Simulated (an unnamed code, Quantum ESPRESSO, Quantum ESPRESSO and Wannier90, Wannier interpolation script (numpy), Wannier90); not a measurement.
**LiHg: intrinsic spin Hall effect**

How well does LiHg turn a charge current into a spin current?

Main program and level: Quantum ESPRESSO and Wannier90; PBE, plane waves, spinors with spin–orbit coupling; Wannier interpolation.

The database entry behind the starting cell differs from later determinations by our own check (0.1 to 0.3 % short, probably kX units), so it need not match the best structure at ambient conditions.

## Step 1: Set-up

The structure is cubic, space group Pm-3m (No. 221). The conventional cell has a = 3.287 Å, b = 3.287 Å, c = 3.287 Å, α = 90.00°, β = 90.00°, γ = 90.00°. Nearest to Li lie 8 Hg at 2.85 Å. Nearest to Hg lie 8 Li at 2.85 Å. Farther neighbours are not listed.

The cell is taken from the Crystallography Open Database. 

## Step 2: The state with spin–orbit coupling

Without spin–orbit coupling the spin Hall conductivity of a non-magnetic crystal vanishes, so the run uses two-component states. It also sets the energy scale for the windows of the Wannier step.

Contents of scf.in:

```
&control
  calculation = 'scf', prefix = 'w', outdir = './tmp', pseudo_dir = './pseudo'
/
&system
  ibrav = 0, nat = 2, ntyp = 2
  ecutwfc = 63
  occupations = 'smearing', smearing = 'fd', degauss = 0.003675
  nbnd = 39
  noncolin = .true., lspinorb = .true.
/
&electrons
  conv_thr = 1e-09, mixing_beta = 0.4, mixing_mode = 'plain', electron_maxstep = 100
/
CELL_PARAMETERS angstrom
 3.28700000 0.00000000 0.00000000
 0.00000000 3.28700000 0.00000000
 0.00000000 0.00000000 3.28700000
ATOMIC_SPECIES
 Li 1.0 Li.upf
 Hg 1.0 Hg.upf
ATOMIC_POSITIONS crystal
 Li 0.00000000 0.00000000 0.00000000
 Hg 0.50000000 0.50000000 0.50000000
K_POINTS automatic
 6 6 6 0 0 0
```

Started as:

```console
$ OMP_NUM_THREADS=1 mpirun -n 2 pw.x -nk 2 -in scf.in > scf.out
```

What it wrote:

```text
[excerpt: banner, timings and solver notes left out]
Program PWSCF v.7.5 starts
     bravais-lattice index     =            0
     lattice parameter (alat)  =       6.2115  a.u.
     unit-cell volume          =     239.6601 (a.u.)^3
     number of atoms/cell      =            2
     number of atomic types    =            2
     number of electrons       =        23.00
     number of Kohn-Sham states=           39
     kinetic-energy cutoff     =      63.0000  Ry
     charge density cutoff     =     252.0000  Ry
     scf convergence threshold =      1.0E-09
     mixing beta               =       0.4000
     number of iterations used =            8  plain     mixing
     Exchange-correlation= PBE
                           (   1   4   3   4   0   0   0)
     Non magnetic calculation with spin-orbit
     celldm(1)=   6.211530  celldm(2)=   0.000000  celldm(3)=   0.000000
     celldm(4)=   0.000000  celldm(5)=   0.000000  celldm(6)=   0.000000
     crystal axes: (cart. coord. in units of alat)
               a(1) = (   1.000000   0.000000   0.000000 )
               a(2) = (   0.000000   1.000000   0.000000 )
               a(3) = (   0.000000   0.000000   1.000000 )
     reciprocal axes: (cart. coord. in units 2 pi/alat)
               b(1) = (  1.000000  0.000000  0.000000 )
               b(2) = (  0.000000  1.000000  0.000000 )
               b(3) = (  0.000000  0.000000  1.000000 )
     PseudoPot. # 1 for Li read from file:
     ./pseudo/Li.upf
     Pseudo is Norm-conserving, Zval =  3.0
     Generated using ONCVPSP code by D. R. Hamann
     PseudoPot. # 2 for Hg read from file:
     ./pseudo/Hg.upf
     Pseudo is Norm-conserving + core correction, Zval = 20.0
     Generated using ONCVPSP code by D. R. Hamann
     atomic species   valence    mass     pseudopotential
     Li                3.00     1.00000     Li( 1.00)
     Hg               20.00     1.00000     Hg( 1.00)
     48 Sym. Ops., with inversion, found
   Cartesian axes
     site n.     atom                  positions (alat units)
         1        Li     tau(   1) = (   0.0000000   0.0000000   0.0000000  )
         2        Hg     tau(   2) = (   0.5000000   0.5000000   0.5000000  )
     number of k points=    20  Fermi-Dirac smearing, width (Ry)=  0.0037
                       cart. coord. in units 2pi/alat
        k(    1) = (   0.0000000   0.0000000   0.0000000), wk =   0.0046296
        k(    2) = (   0.0000000   0.0000000   0.1666667), wk =   0.0277778
[... cut ...]
   -35.1372 -35.1372   2.8532   2.8532   2.8897   2.8897   4.3683   4.3683
     4.8547   4.8547   4.9906   4.9906   7.7301   7.7301  13.0966  13.0966
    13.7616  13.7616  14.8259  14.8259  18.6903  18.6903  19.0883  19.0883
    20.1220  20.1220  22.7205  22.7205  30.6573  30.6578  30.6595
          k = 0.3333 0.3333-0.5000 (  2028 PWs)   bands (ev):
  -103.9572-103.9572 -65.9373 -65.9373 -47.6529 -47.6529 -47.6493 -47.6493
   -35.1365 -35.1365   2.8141   2.8141   2.8508   2.8508   4.2705   4.2705
     4.9195   4.9195   5.1344   5.1344   9.0777   9.0777  11.4412  11.4412
    14.7559  14.7559  15.2266  15.2266  16.8848  16.8848  18.7840  18.7840
    20.4547  20.4547  20.7475  20.7475  31.8629  31.8629  32.7585
          k = 0.3333-0.5000-0.5000 (  2016 PWs)   bands (ev):
  -103.9571-103.9571 -65.9377 -65.9377 -47.6543 -47.6543 -47.6507 -47.6507
   -35.1355 -35.1355   2.7627   2.7627   2.8086   2.8086   4.1671   4.1671
     5.0138   5.0138   5.3099   5.3099  10.6458  10.6458  11.8173  11.8173
    12.7055  12.7055  16.4835  16.4835  16.5168  16.5168  18.1456  18.1456
    18.4615  18.4615  19.8832  19.8832  34.1713  34.1713  34.2088
          k =-0.5000-0.5000-0.5000 (  2008 PWs)   bands (ev):
  -103.9571-103.9571 -65.9380 -65.9380 -47.6539 -47.6539 -47.6539 -47.6539
   -35.1346 -35.1346   2.7317   2.7317   2.7317   2.7317   4.0495   4.0495
     5.3053   5.3053   5.3053   5.3053  12.3452  12.3452  12.4857  12.4857
    14.1406  14.1406  14.1406  14.1406  16.3372  16.3372  16.3372  16.3372
    16.6535  16.6535  19.5151  19.5151  36.4717  36.4717  36.5408
     the Fermi energy is    11.2725 ev
!    total energy              =    -348.18787271 Ry
     estimated scf accuracy    <          2.7E-10 Ry
     smearing contrib. (-TS)   =      -0.00067162 Ry
     internal energy E=F+TS    =    -348.18720109 Ry
     The total energy is F=E-TS. E is the sum of the following terms:
     one-electron contribution =    -179.64183719 Ry
     hartree contribution      =      92.51358626 Ry
     xc contribution           =     -58.74373446 Ry
     ewald contribution        =    -202.31521570 Ry
     convergence has been achieved in   8 iterations
     XML data file, charge density, pseudopotentials, collected wavefunctions
     Called by init_run:
     Called by electrons:
     Called by c_bands:
     Called by *egterg:
     Called by h_psi:
                                        0.00s GPU  (     368 calls)
     General routines
     Parallel routines
=------------------------------------------------------------------------------=
   JOB DONE.
=------------------------------------------------------------------------------=
=------------------------------------------------------------------------------=
   JOB DONE.
=------------------------------------------------------------------------------=
```

The job ended after 14 s (2 MPI ranks of Arm Neoverse V2, shared host; 29 s of CPU time).

This step gave:

| Quantity | Value |
| --- | --- |
| Fermi energy | 11.27 eV |

The run, held to time reversal, converged; its Fermi energy lies at 11.27 eV on this program's zero.

## Step 3: States along a path

A path that lies mostly off the mesh serves as the test of the interpolation.

Contents of bands.in:

```
&control
  calculation = 'bands', prefix = 'w', outdir = './tmp', pseudo_dir = './pseudo', verbosity = 'low'
/
&system
  ibrav = 0, nat = 2, ntyp = 2
  ecutwfc = 63
  occupations = 'smearing', smearing = 'fd', degauss = 0.003675
  nbnd = 39
  noncolin = .true., lspinorb = .true.
/
&electrons
  conv_thr = 1e-09, mixing_beta = 0.4, mixing_mode = 'plain', electron_maxstep = 100, diago_full_acc = .true.
/
CELL_PARAMETERS angstrom
 3.28700000 0.00000000 0.00000000
 0.00000000 3.28700000 0.00000000
 0.00000000 0.00000000 3.28700000
ATOMIC_SPECIES
 Li 1.0 Li.upf
 Hg 1.0 Hg.upf
ATOMIC_POSITIONS crystal
 Li 0.00000000 0.00000000 0.00000000
 Hg 0.50000000 0.50000000 0.50000000
K_POINTS crystal_b
6
 0.00000000 0.00000000 0.00000000 10
 0.00000000 0.50000000 0.00000000 10
 0.50000000 0.50000000 0.00000000 10
 0.00000000 0.00000000 0.00000000 10
 0.50000000 0.50000000 0.50000000 10
 0.00000000 0.50000000 0.00000000 10
```

Started as:

```console
$ OMP_NUM_THREADS=1 mpirun -n 2 pw.x -nk 2 -in bands.in > bands.out
```

What it wrote:

```text
[excerpt: banner, timings and solver notes left out]
[banner, memory and clock lines left out]
     bravais-lattice index     =            0
     lattice parameter (alat)  =       6.2115  a.u.
     unit-cell volume          =     239.6601 (a.u.)^3
     number of atoms/cell      =            2
     number of atomic types    =            2
     number of electrons       =        23.00
     number of Kohn-Sham states=           39
     kinetic-energy cutoff     =      63.0000  Ry
     charge density cutoff     =     252.0000  Ry
     Exchange-correlation= PBE
[...]
22.4403  22.4403  22.9745  22.9745  24.5550  24.5550  26.5561
          k = 0.0000 0.5000 0.0000 (  2040 PWs)   bands (ev):
  -103.9573-103.9573 -65.9349 -65.9349 -47.6497 -47.6497 -47.6349 -47.6349
   -35.1410 -35.1410   2.7760   2.7760   2.7776   2.7776   4.1525   4.1525
     4.5402   4.5402   5.0546   5.0546   6.7635   6.7635   8.6789   8.6789
    19.7053  19.7053  21.1215  21.1215  21.1879  21.1879  21.2635  21.2635
    21.3784  21.3784  21.8854  21.8854  24.4631  24.4631  26.2840
     XML data file, pseudopotentials, collected wavefunctions
                                        0.00s GPU  (     936 calls)
                                        0.00s GPU  (     936 calls)
```

Wall time 25 s (2 MPI ranks).

## Step 4: States on the Wannier mesh

This interface needs every point of a uniform mesh, without symmetry, and many empty states for the outer window.

Contents of nscf.in:

```
&control
  calculation = 'nscf', prefix = 'w', outdir = './tmp', pseudo_dir = './pseudo', verbosity = 'low'
/
&system
  ibrav = 0, nat = 2, ntyp = 2
  ecutwfc = 63
  occupations = 'smearing', smearing = 'fd', degauss = 0.003675
  nbnd = 64
  noncolin = .true., lspinorb = .true.
  nosym = .true., noinv = .true.
/
&electrons
  conv_thr = 1e-09, mixing_beta = 0.4, mixing_mode = 'plain', electron_maxstep = 100, diago_full_acc = .true.
/
CELL_PARAMETERS angstrom
 3.28700000 0.00000000 0.00000000
 0.00000000 3.28700000 0.00000000
 0.00000000 0.00000000 3.28700000
ATOMIC_SPECIES
 Li 1.0 Li.upf
 Hg 1.0 Hg.upf
ATOMIC_POSITIONS crystal
 Li 0.00000000 0.00000000 0.00000000
 Hg 0.50000000 0.50000000 0.50000000
K_POINTS crystal
64
 0.0000000000 0.0000000000 0.0000000000 0.01562500
 0.0000000000 0.0000000000 0.2500000000 0.01562500
 0.0000000000 0.0000000000 0.5000000000 0.01562500
 ... (the rest of the uniform mesh)
```

Started as:

```console
$ OMP_NUM_THREADS=1 mpirun -n 2 pw.x -nk 2 -in nscf.in > nscf.out
```

What it wrote:

```text
[excerpt: banner, timings and solver notes left out]
[banner, memory and clock lines left out]
     bravais-lattice index     =            0
     lattice parameter (alat)  =       6.2115  a.u.
     unit-cell volume          =     239.6601 (a.u.)^3
     number of atoms/cell      =            2
     number of atomic types    =            2
     number of electrons       =        23.00
     number of Kohn-Sham states=           64
     kinetic-energy cutoff     =      63.0000  Ry
     charge density cutoff     =     252.0000  Ry
[...]
14.1208  14.1208  15.3738  15.3738  20.9214  20.9214  21.4570  21.4570
    21.5547  21.5547  26.4070  26.4070  27.3652  27.3652  27.3827  27.3827
    31.0731  31.0731  32.0501  32.0501  33.4189  33.4189  33.7861  33.7861
    35.0990  35.0990  35.4102  35.4102  38.5920  38.5920  40.1948  40.1948
    41.2378  41.2378  41.3563  41.3563  45.4613  45.4613  45.6648  45.6648
     the Fermi energy is    10.7343 ev
     (compare with:    11.2725 eV, computed in scf)
     XML data file, pseudopotentials, collected wavefunctions
                                        0.00s GPU  (    1112 calls)
                                        0.00s GPU  (    1112 calls)
```

Run time: 63 s. Hardware: 2 MPI ranks; 2.1 min of CPU time.

## Step 5: The interface to Wannier90

Overlaps between neighbouring points give spreads and the position operator; the spin matrices serve the spin current.

Contents of pw2wan.in:

```
&inputpp
  outdir = './tmp', prefix = 'w', seedname = 'w'
  write_mmn = .true., write_amn = .true., write_spn = .true., spn_formatted = .true.
/
```

Started as:

```console
$ OMP_NUM_THREADS=1 mpirun -n 2 pw2wannier90.x -in pw2wan.in > pw2wannier90.out
```

What it wrote:

```text
[excerpt: banner, timings and solver notes left out]
[banner, memory and clock lines left out]
     Reading nscf_save data
     ./tmp/w.save/
     IMPORTANT: XC functional enforced from input :
     Exchange-correlation= PBE
                           (   1   4   3   4   0   0   0)
     Any further DFT definition will be discarded
     Please, verify this is what you really want
     Reading collected, re-writing distributed wavefunctions
      Spin CASE ( non-collinear )
  Wannier mode is: standalone
  -----------------
  *** Reading nnkp
  -----------------
[...]
0.000000    0.000000    0.000000  1  1  1    1.000000
[... cut ...]
  *** Compute  A projections
  Number of local k points =       64
  AMN calculated
  ---------------
  *** Compute  M
  ---------------
  Number of local k points =       64
  MMN calculated
  ------------------
  *** Compute  Spin
  ------------------
  Number of local k points =       64
  SPIN calculated
  *** Orbital terms are not computed
  *** SHC terms are not computed
  ----------------
  *** Write bands
  ----------------
  *** Plot info is not printed
  *** Parity info is not printed
  ------------
  *** Stop pp
  ------------
     Internal routines:
     Internal routines:
```

It took 19 s on 2 MPI ranks.

## Step 6: Wannier90

The subspace is chosen for smoothness across the zone with the frozen states kept; with no localisation steps the functions are the projections of the trial orbitals on that subspace.

Contents of w.win:

```
num_wann = 26
num_bands = 54
exclude_bands = 1-10
dis_win_max = 40.04
dis_froz_max = 14.27
dis_num_iter = 100
dis_conv_tol = 1e-7
dis_mix_ratio = 0.8
num_iter = 0
conv_tol = 1e-6
conv_window = 4
num_print_cycles = 50
guiding_centres = true
spinors = true
spn_formatted = true
write_u_matrices = true
begin projections
f=0.000000,0.000000,0.000000:s;p
f=0.500000,0.500000,0.500000:s;p;d
end projections
begin unit_cell_cart
ang
 3.28700000 0.00000000 0.00000000
 0.00000000 3.28700000 0.00000000
 0.00000000 0.00000000 3.28700000
end unit_cell_cart
begin atoms_frac
Li 0.00000000 0.00000000 0.00000000
Hg 0.50000000 0.50000000 0.50000000
end atoms_frac
mp_grid = 4 4 4
begin kpoints
 0.0000000000 0.0000000000 0.0000000000
 0.0000000000 0.0000000000 0.2500000000
 0.0000000000 0.0000000000 0.5000000000
 ... (the rest of the uniform mesh)
end kpoints
```

Started as:

```console
$ OMP_NUM_THREADS=1 mpirun -n 2 wannier90.x w > wannier90.out
```

What it wrote:

```text
[excerpt: banners, tables of k-points and intermediate centres left out]
                                    SYSTEM
                                    ------
                              Lattice Vectors (Ang)
                    a_1     3.287000   0.000000   0.000000
                    a_2     0.000000   3.287000   0.000000
                    a_3     0.000000   0.000000   3.287000
                   Unit Cell Volume:      35.51396  (Ang^3)
                        Reciprocal-Space Vectors (Ang^-1)
                    b_1     1.911526   0.000000   0.000000
                    b_2     0.000000   1.911526   0.000000
                    b_3     0.000000   0.000000   1.911526
 *----------------------------------------------------------------------------*
 |   Site       Fractional Coordinate          Cartesian Coordinate (Ang)     |
 +----------------------------------------------------------------------------+
 | li   1   0.00000   0.00000   0.00000   |    0.00000   0.00000   0.00000    |
 | hg   1   0.50000   0.50000   0.50000   |    1.64350   1.64350   1.64350    |
 *----------------------------------------------------------------------------*
                                ------------
                                K-POINT GRID
                                ------------
             Grid size =  4 x  4 x  4      Total points =   64
 *---------------------------------- MAIN ------------------------------------*
 |  Number of Wannier Functions               :                26             |
 |  Number of Objective Wannier Functions     :                26             |
 |  Number of input Bloch states              :                54             |
[... cut ...]
 *------------------------------- WANNIERISE ---------------------------------*
[... further iterations ...]
 | Iter  Delta Spread     RMS Gradient      Spread (Ang^2)            |<-- CONV
 +--------------------------------------------------------------------+<-- CONV
 Initial State
      0     0.360E+02     0.0000000000       36.0332494730             <-- CONV
 Final State
  WF centre and spread    1  (  0.000000, -0.000000, -0.000000 )     1.92852229
  WF centre and spread    2  (  0.000000,  0.000000,  0.000000 )     1.92852229
  WF centre and spread    3  (  0.000000, -0.000000,  0.000000 )     1.50724233
  WF centre and spread    4  (  0.000000,  0.000000,  0.000000 )     1.50724234
  WF centre and spread    5  ( -0.000000,  0.000000, -0.000000 )     1.50723821
  WF centre and spread    6  ( -0.000000, -0.000000, -0.000000 )     1.50723821
  WF centre and spread    7  (  0.000000,  0.000000,  0.000000 )     1.50723821
  WF centre and spread    8  ( -0.000000, -0.000000,  0.000000 )     1.50723821
  WF centre and spread    9  (  1.643500,  1.643500,  1.643500 )     1.74827233
  WF centre and spread   10  (  1.643500,  1.643500,  1.643500 )     1.74827233
  WF centre and spread   11  (  1.643500,  1.643500,  1.643500 )     2.07331712
  WF centre and spread   12  (  1.643500,  1.643500,  1.643500 )     2.07331712
  WF centre and spread   13  (  1.643500,  1.643500,  1.643500 )     2.07331979
  WF centre and spread   14  (  1.643500,  1.643500,  1.643500 )     2.07331979
  WF centre and spread   15  (  1.643500,  1.643500,  1.643500 )     2.07331979
  WF centre and spread   16  (  1.643500,  1.643500,  1.643500 )     2.07331979
  WF centre and spread   17  (  1.643500,  1.643500,  1.643500 )     0.72528454
  WF centre and spread   18  (  1.643500,  1.643500,  1.643500 )     0.72528454
  WF centre and spread   19  (  1.643500,  1.643500,  1.643500 )     0.71586172
  WF centre and spread   20  (  1.643500,  1.643500,  1.643500 )     0.71586172
  WF centre and spread   21  (  1.643500,  1.643500,  1.643500 )     0.71586172
  WF centre and spread   22  (  1.643500,  1.643500,  1.643500 )     0.71586172
  WF centre and spread   23  (  1.643500,  1.643500,  1.643500 )     0.72528462
  WF centre and spread   24  (  1.643500,  1.643500,  1.643500 )     0.72528462
  WF centre and spread   25  (  1.643500,  1.643500,  1.643500 )     0.71586206
  WF centre and spread   26  (  1.643500,  1.643500,  1.643500 )     0.71586206
  Sum of centres and spreads ( 29.583000, 29.583000, 29.583000 )    36.03324947
         Spreads (Ang^2)       Omega I      =    21.650638071
        ================       Omega D      =     0.000681284
                               Omega OD     =    14.381930118
    Final Spread (Ang^2)       Omega Total  =    36.033249473
 Writing checkpoint file w.chk... done
 *---------------------------------------------------------------------------*
 |                               PLOTTING                                    |
 *---------------------------------------------------------------------------*
 All done: wannier90 exiting
```

Numbers from this step:

```yaml
gauge_invariant_spread: 21.65 Å²
diagonal_spread: 6.81e-4 Å²
off_diagonal_spread: 14.38 Å²
total_spread: 36.03 Å²
```

(Continued in part 2 of 2.)

[Logs and program files are shortened in this print: banners, set-up blocks, solver, clock and traceback lines can be left out without a mark of their own.]

[Logs are printed without paths, hosts, clocks, repeated set-up lines and the standing remarks that a program may print on its own settings, such as how far it seeks lower states.]

[Hosts, paths, dates, database ids (printed as entryN), source tags and the programs' standing remarks are cut or masked in the printed files.]

[Where a cell is said to come from a database of computed structures, the database is the Materials Project.]

[Lattice constants of own cells that a recipe calls measured were typed without a cited source.]
